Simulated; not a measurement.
# SiO2 (Ima2): converging the G0W0 gap

How do accuracy and time trade against each other in G0W0 on SiO2 (Ima2)?

Main program and level: unnamed code; G0W0 on LDA, plane waves, PAW; PAW set soft_1.

This is a report of a sequence of runs, with most program output left out.

## Step 1: The structure

The structure is orthorhombic, space group Ima2 (No. 46). The conventional cell has a = 10.217 Å, b = 7.958 Å, c = 4.957 Å, α = 90.00°, β = 90.00°, γ = 90.00°. Nearest to Si lie 4 O at 1.61 to 1.62 Å. O has 2 Si at 1.62 Å nearest. Nearest to O lie 2 Si at 1.62 Å. O has 2 Si at 1.61 Å nearest. Farther neighbours and most contacts between anions are not listed.

The cell and positions come from the Crystallography Open Database and are kept as given unless a step says otherwise.

## Step 2: 166 empty bands, screening to 51 eV

Now the one-shot GW correction: screening in the RPA, then the self-energy of the levels asked for. This step takes PAW set soft_1 files.

The input, input.yaml:

```yaml
crystal:
  lattice:
    - [-5.1085, 3.97895, 2.47825]
    - [5.1085, -3.97895, 2.47825]
    - [5.1085, 3.97895, -2.47825]
  atoms:
    - { symbol: Si, position: [0.8566, 0.60183, 0.45843] }
    - { symbol: Si, position: [0.1434, 0.39817, 0.54157] }
    - { symbol: Si, position: [0.8566, 0.89817, 0.75477] }
    - { symbol: Si, position: [0.1434, 0.10183, 0.24523] }
    - { symbol: O, position: [0.87536, 0.7641, 0.26992] }
    - { symbol: O, position: [0.49418, 0.60544, 0.73008] }
    - { symbol: O, position: [0.87536, 0.10544, 0.61126] }
    - { symbol: O, position: [0.49418, 0.2641, 0.38874] }
    - { symbol: O, position: [0.9661, 0.79157, 0.67453] }
    - { symbol: O, position: [0.11704, 0.29157, 0.32547] }
    - { symbol: O, position: [0.09431, 0.59431, 0.5] }
    - { symbol: O, position: [0.09431, 0.09431, 0.0] }
kpoints:
  mp_grid: { grid: [4, 4, 4] }
hamiltonian:
  xc: lda
  pseudopotentials: { kind: paw, paw: { folder: soft_1 }, xc_functional: pbe }
scf:
  occupations: { method: fixed }
gw:
  n_empty_bands: 166
  ecut_chi: 51
  qp_bands: [v4, c4]
  qp_kpoints: band_edges
  screening: { model: contour_deformation }
```

Launch:

```console
$ dft run input.yaml --threads 3 --pin off --max-ram 92160MiB --backend cuda --events-out ev --progress --plain --runs-dir out --devices 1 --max-vram 13GiB
```

Elapsed: 41 s, on 1 × NVIDIA H100 80GB HBM3 (shared by 6 runs) with 3 threads of AMD EPYC 7R13 (Zen 3), shared host; peak memory 1.4 GiB.

This step gave:

| Quantity | Value |
| --- | --- |
| bands summed | 198 |
| RPA ε∞ on this mesh (eigenvalues) | 1.981, 2.044, 2.079 |
| plane waves in the screening matrix | 163 |
| q-points in the mesh | 64 |
| G0W0 gap on the mesh | 8.601 eV |
| k of the valence top | 0, -0.5, -0.5 |
| k of the conduction bottom | 0, 0, 0 |
| starting gap on the mesh | 5.628 eV |
| Z at the valence top | 0.8167 |
| Z at the conduction bottom | 0.8831 |
| least direct G0W0 gap on the computed points | 8.937 eV |

The gap on the mesh goes from 5.63 eV to 8.60 eV, a correction of +2.97 eV. Between the two edge states, bare exchange in place of the xc potential would open the gap by 10.20 eV, and correlation takes back 7.22 eV.

## Step 3: 471 empty bands, screening to 102 eV

Another rung: the empty bands reach about as high as the screening cutoff, so the two stay in balance.

Edit input.yaml of step 2 so:

```diff
@@ -26,4 +26,4 @@
 gw:
-  n_empty_bands: 166
-  ecut_chi: 51
+  n_empty_bands: 471
+  ecut_chi: 102
   qp_bands: [v4, c4]
```

Run time: 66 s. Hardware: 1 × NVIDIA H100 80GB HBM3 (shared by 6 runs) with 3 threads; peak memory 2.4 GiB.

This step gave:

```
bands summed                                 : 503
RPA ε∞ on this mesh (eigenvalues)            : 1.976, 2.036, 2.074
plane waves in the screening matrix          : 483
q-points in the mesh                         : 64
G0W0 gap on the mesh                         : 8.716 eV
k of the valence top                         : 0, -0.5, -0.5
k of the conduction bottom                   : 0, 0, 0
starting gap on the mesh                     : 5.628 eV
Z at the valence top                         : 0.8071
Z at the conduction bottom                   : 0.8792
least direct G0W0 gap on the computed points : 9.048 eV
```

Against the run with 4×4×4 mesh, 166 empty bands, screening to 51 eV, PAW set soft_1 files, the gap moves by +0.12 eV.

## Step 4: 1014 empty bands, screening to 170 eV

Edit input.yaml of step 3 so:

```diff
@@ -26,4 +26,4 @@
 gw:
-  n_empty_bands: 471
-  ecut_chi: 102
+  n_empty_bands: 1014
+  ecut_chi: 170.0
   qp_bands: [v4, c4]
```

It took 4.2 min on 1 × NVIDIA H100 80GB HBM3 (shared by 6 runs) with 3 threads; peak memory 5.3 GiB.

Numbers from this step:

```
bands summed                                 : 1046
RPA ε∞ on this mesh (eigenvalues)            : 1.965, 2.025, 2.060
plane waves in the screening matrix          : 1007
G0W0 gap on the mesh                         : 8.927 eV
k of the valence top                         : 0, -0.5, -0.5
k of the conduction bottom                   : 0, 0, 0
starting gap on the mesh                     : 5.628 eV
least direct G0W0 gap on the computed points : 9.248 eV
```

Against the run with 4×4×4 mesh, 471 empty bands, screening to 102 eV, PAW set soft_1 files, the gap moves by +0.21 eV.

## Step 5: Changing the k mesh: 2×2×2 mesh, 471 empty bands, screening to 102 eV, PAW set soft_1 files

Only the mesh changes. It samples the long-range screening, which converges on its own terms. Bands and cutoff differ from the step before, so it is read against an earlier run that matches them.

Edit input.yaml of step 4 so:

```diff
@@ -19,3 +19,3 @@
 kpoints:
-  mp_grid: { grid: [4, 4, 4] }
+  mp_grid: { grid: [2, 2, 2] }
 hamiltonian:
@@ -26,4 +26,4 @@
 gw:
-  n_empty_bands: 1014
-  ecut_chi: 170.0
+  n_empty_bands: 471
+  ecut_chi: 102
   qp_bands: [v4, c4]
```

Elapsed: 18 s, on 1 × NVIDIA H100 80GB HBM3 (shared by 6 runs) with 3 threads; peak memory 1.4 GiB; 12 s of CPU time.

This step gave:

```
bands summed                                 : 503
RPA ε∞ on this mesh (eigenvalues)            : 1.978, 2.039, 2.092
plane waves in the screening matrix          : 483
G0W0 gap on the mesh                         : 8.754 eV
k of the valence top                         : 0, -0.5, -0.5
k of the conduction bottom                   : 0, 0, 0
starting gap on the mesh                     : 5.627 eV
least direct G0W0 gap on the computed points : 9.088 eV
```

Against the run with 4×4×4 mesh, 471 empty bands, screening to 102 eV, PAW set soft_1 files, the gap moves by +0.04 eV.

## Step 6: Changing the frequency model: 4×4×4 mesh, 471 empty bands, screening to 102 eV, plasmon pole, PAW set soft_1 files

A plasmon pole stands in for the full frequency dependence of the screening; this run shows what that costs in accuracy.

Edit input.yaml of step 5 so:

```diff
@@ -19,3 +19,3 @@
 kpoints:
-  mp_grid: { grid: [2, 2, 2] }
+  mp_grid: { grid: [4, 4, 4] }
 hamiltonian:
@@ -30,2 +30,2 @@
   qp_kpoints: band_edges
-  screening: { model: contour_deformation }
+  screening: { model: godby_needs }
```

Run time: 2.4 min. Hardware: 1 × NVIDIA H100 80GB HBM3 (shared by 6 runs) with 3 threads; peak memory 4.1 GiB.

Numbers from this step:

| Quantity | Value |
| --- | --- |
| bands summed | 503 |
| plasmon-pole fit frequency | 20.93 eV |
| RPA ε∞ on this mesh (eigenvalues) | 1.976, 2.036, 2.074 |
| plane waves in the screening matrix | 483 |
| G0W0 gap on the mesh | 8.687 eV |
| k of the valence top | 0, -0.5, -0.5 |
| k of the conduction bottom | 0, 0, 0 |
| starting gap on the mesh | 5.628 eV |
| least direct G0W0 gap on the computed points | 9.022 eV |

Against the run with 4×4×4 mesh, 471 empty bands, screening to 102 eV, PAW set soft_1 files, the gap moves by −0.03 eV.

## Step 7: Changing the files: 4×4×4 mesh, 471 empty bands, screening to 102 eV, hard PAW files

Other atomic data (hard PAW) test the pseudisation: the cutoff goes from 420 to 930 eV, with the same valence electrons.

This step: G0W0 on LDA, plane waves, PAW.

Edit input.yaml of step 6 so:

```diff
@@ -22,3 +22,3 @@
   xc: lda
-  pseudopotentials: { kind: paw, paw: { folder: soft_1 }, xc_functional: pbe }
+  pseudopotentials: { kind: paw, source: dft }
 scf:
@@ -30,2 +30,2 @@
   qp_kpoints: band_edges
-  screening: { model: godby_needs }
+  screening: { model: contour_deformation }
```

Run time: 87 s. Hardware: 1 × NVIDIA H100 80GB HBM3 (shared by 6 runs) with 3 threads; peak memory 4 GiB; 2.3 min of CPU time.

Numbers from this step:

* bands summed: 503
* RPA ε∞ on this mesh (eigenvalues): 1.975, 2.034, 2.072
* plane waves in the screening matrix: 483
* G0W0 gap on the mesh: 8.735 eV
* k of the valence top: 0, -0.5, -0.5
* k of the conduction bottom: 0, 0, 0
* starting gap on the mesh: 5.631 eV
* least direct G0W0 gap on the computed points: 9.064 eV

Against the run with 4×4×4 mesh, 471 empty bands, screening to 102 eV, PAW set soft_1 files, the gap moves by +0.019 eV.

## Step 8: Convergence and cost

Times are wall times on 1 × NVIDIA H100 80GB HBM3 (shared by 6 runs) with 3 threads of AMD EPYC 7R13 (Zen 3), shared host, good to a factor of about two.

```csv
mesh,files,frequency,bands summed,cutoff (eV),start (eV),G0W0 (eV),time,host memory (GiB)
4×4×4,PAW set soft_1,contour deformation,198,51,5.628,8.601,41 s,1.4
4×4×4,PAW set soft_1,contour deformation,503,102,5.628,8.716,66 s,2.4
4×4×4,PAW set soft_1,contour deformation,1046,170,5.628,8.927,4.2 min,5.3
2×2×2,PAW set soft_1,contour deformation,503,102,5.627,8.754,18 s,1.4
4×4×4,PAW set soft_1,plasmon pole,503,102,5.628,8.687,2.4 min,4.1
4×4×4,hard PAW,contour deformation,503,102,5.631,8.735,87 s,4.0
```

How the two edges are built up, in eV (the quasiparticle level is the starting level plus Σx plus Σc less Vxc):

```csv
run,edge,start,Σx,Σc,Vxc,Z,QP
198 bands,valence top,-0.40,-26.77,4.32,-21.02,0.82,-1.83
198 bands,conduction bottom,5.23,-6.26,-2.90,-10.70,0.88,6.77
503 bands,valence top,-0.40,-26.77,4.15,-21.02,0.81,-2.01
503 bands,conduction bottom,5.23,-6.26,-2.96,-10.70,0.88,6.71
1046 bands,valence top,-0.40,-26.77,3.89,-21.02,0.80,-2.26
1046 bands,conduction bottom,5.23,-6.26,-3.00,-10.70,0.88,6.67
```

## Step 9: What came out

```json
{
  "198 bands, 51 eV": "8.601 eV",
  "503 bands, 102 eV": "8.716 eV",
  "1046 bands, 170 eV": "8.927 eV",
  "estimated limit in bands and cutoff": "9.12 eV",
  "mesh and start": "4×4×4, LDA"
}
```

**Reading.** A line in one over the bands through the two highest rungs gives 9.12 eV, +0.20 eV from the top rung; the pair below gives 8.79 eV, so the estimate is still climbing. The rungs stand 0.52 eV (198 bands), 0.41 eV (503 bands) and 0.20 eV (1046 bands) from it. From 198 to 1046 bands the gap moves by +0.33 eV while the time grows 6.1-fold. Σc changes by −0.43 eV at the valence top and −0.10 eV at the conduction bottom, so the valence edge carries most of the change. On the 2×2×2 mesh in place of 4×4×4 the gap differs by +0.04 eV, of which −0.001 eV is already in the start. The plasmon-pole model gives −0.03 eV against contour deformation, 1 % of the correction, and saved no time in this program. Hard PAW files move the gap by +0.02 eV at equal bands and cutoff, +0.003 eV of it in the start.

[Paths, hosts, dates, memory and timing lines, banners, echoed tables and standing remarks are left out of the program output.]

[Logs are printed without paths, hosts, clocks, repeated set-up lines and the standing remarks that a program may print on its own settings, such as how far it seeks lower states.]

[Runs of the session that timed out or met a known fault of the program may be left out.]

[Cells called generated may have been cut or substituted from an entry of the Crystallography Open Database or the Materials Project.]

[Hosts, paths, dates, database ids (printed as entryN), source tags and the programs' standing remarks are cut or masked in the printed files.]
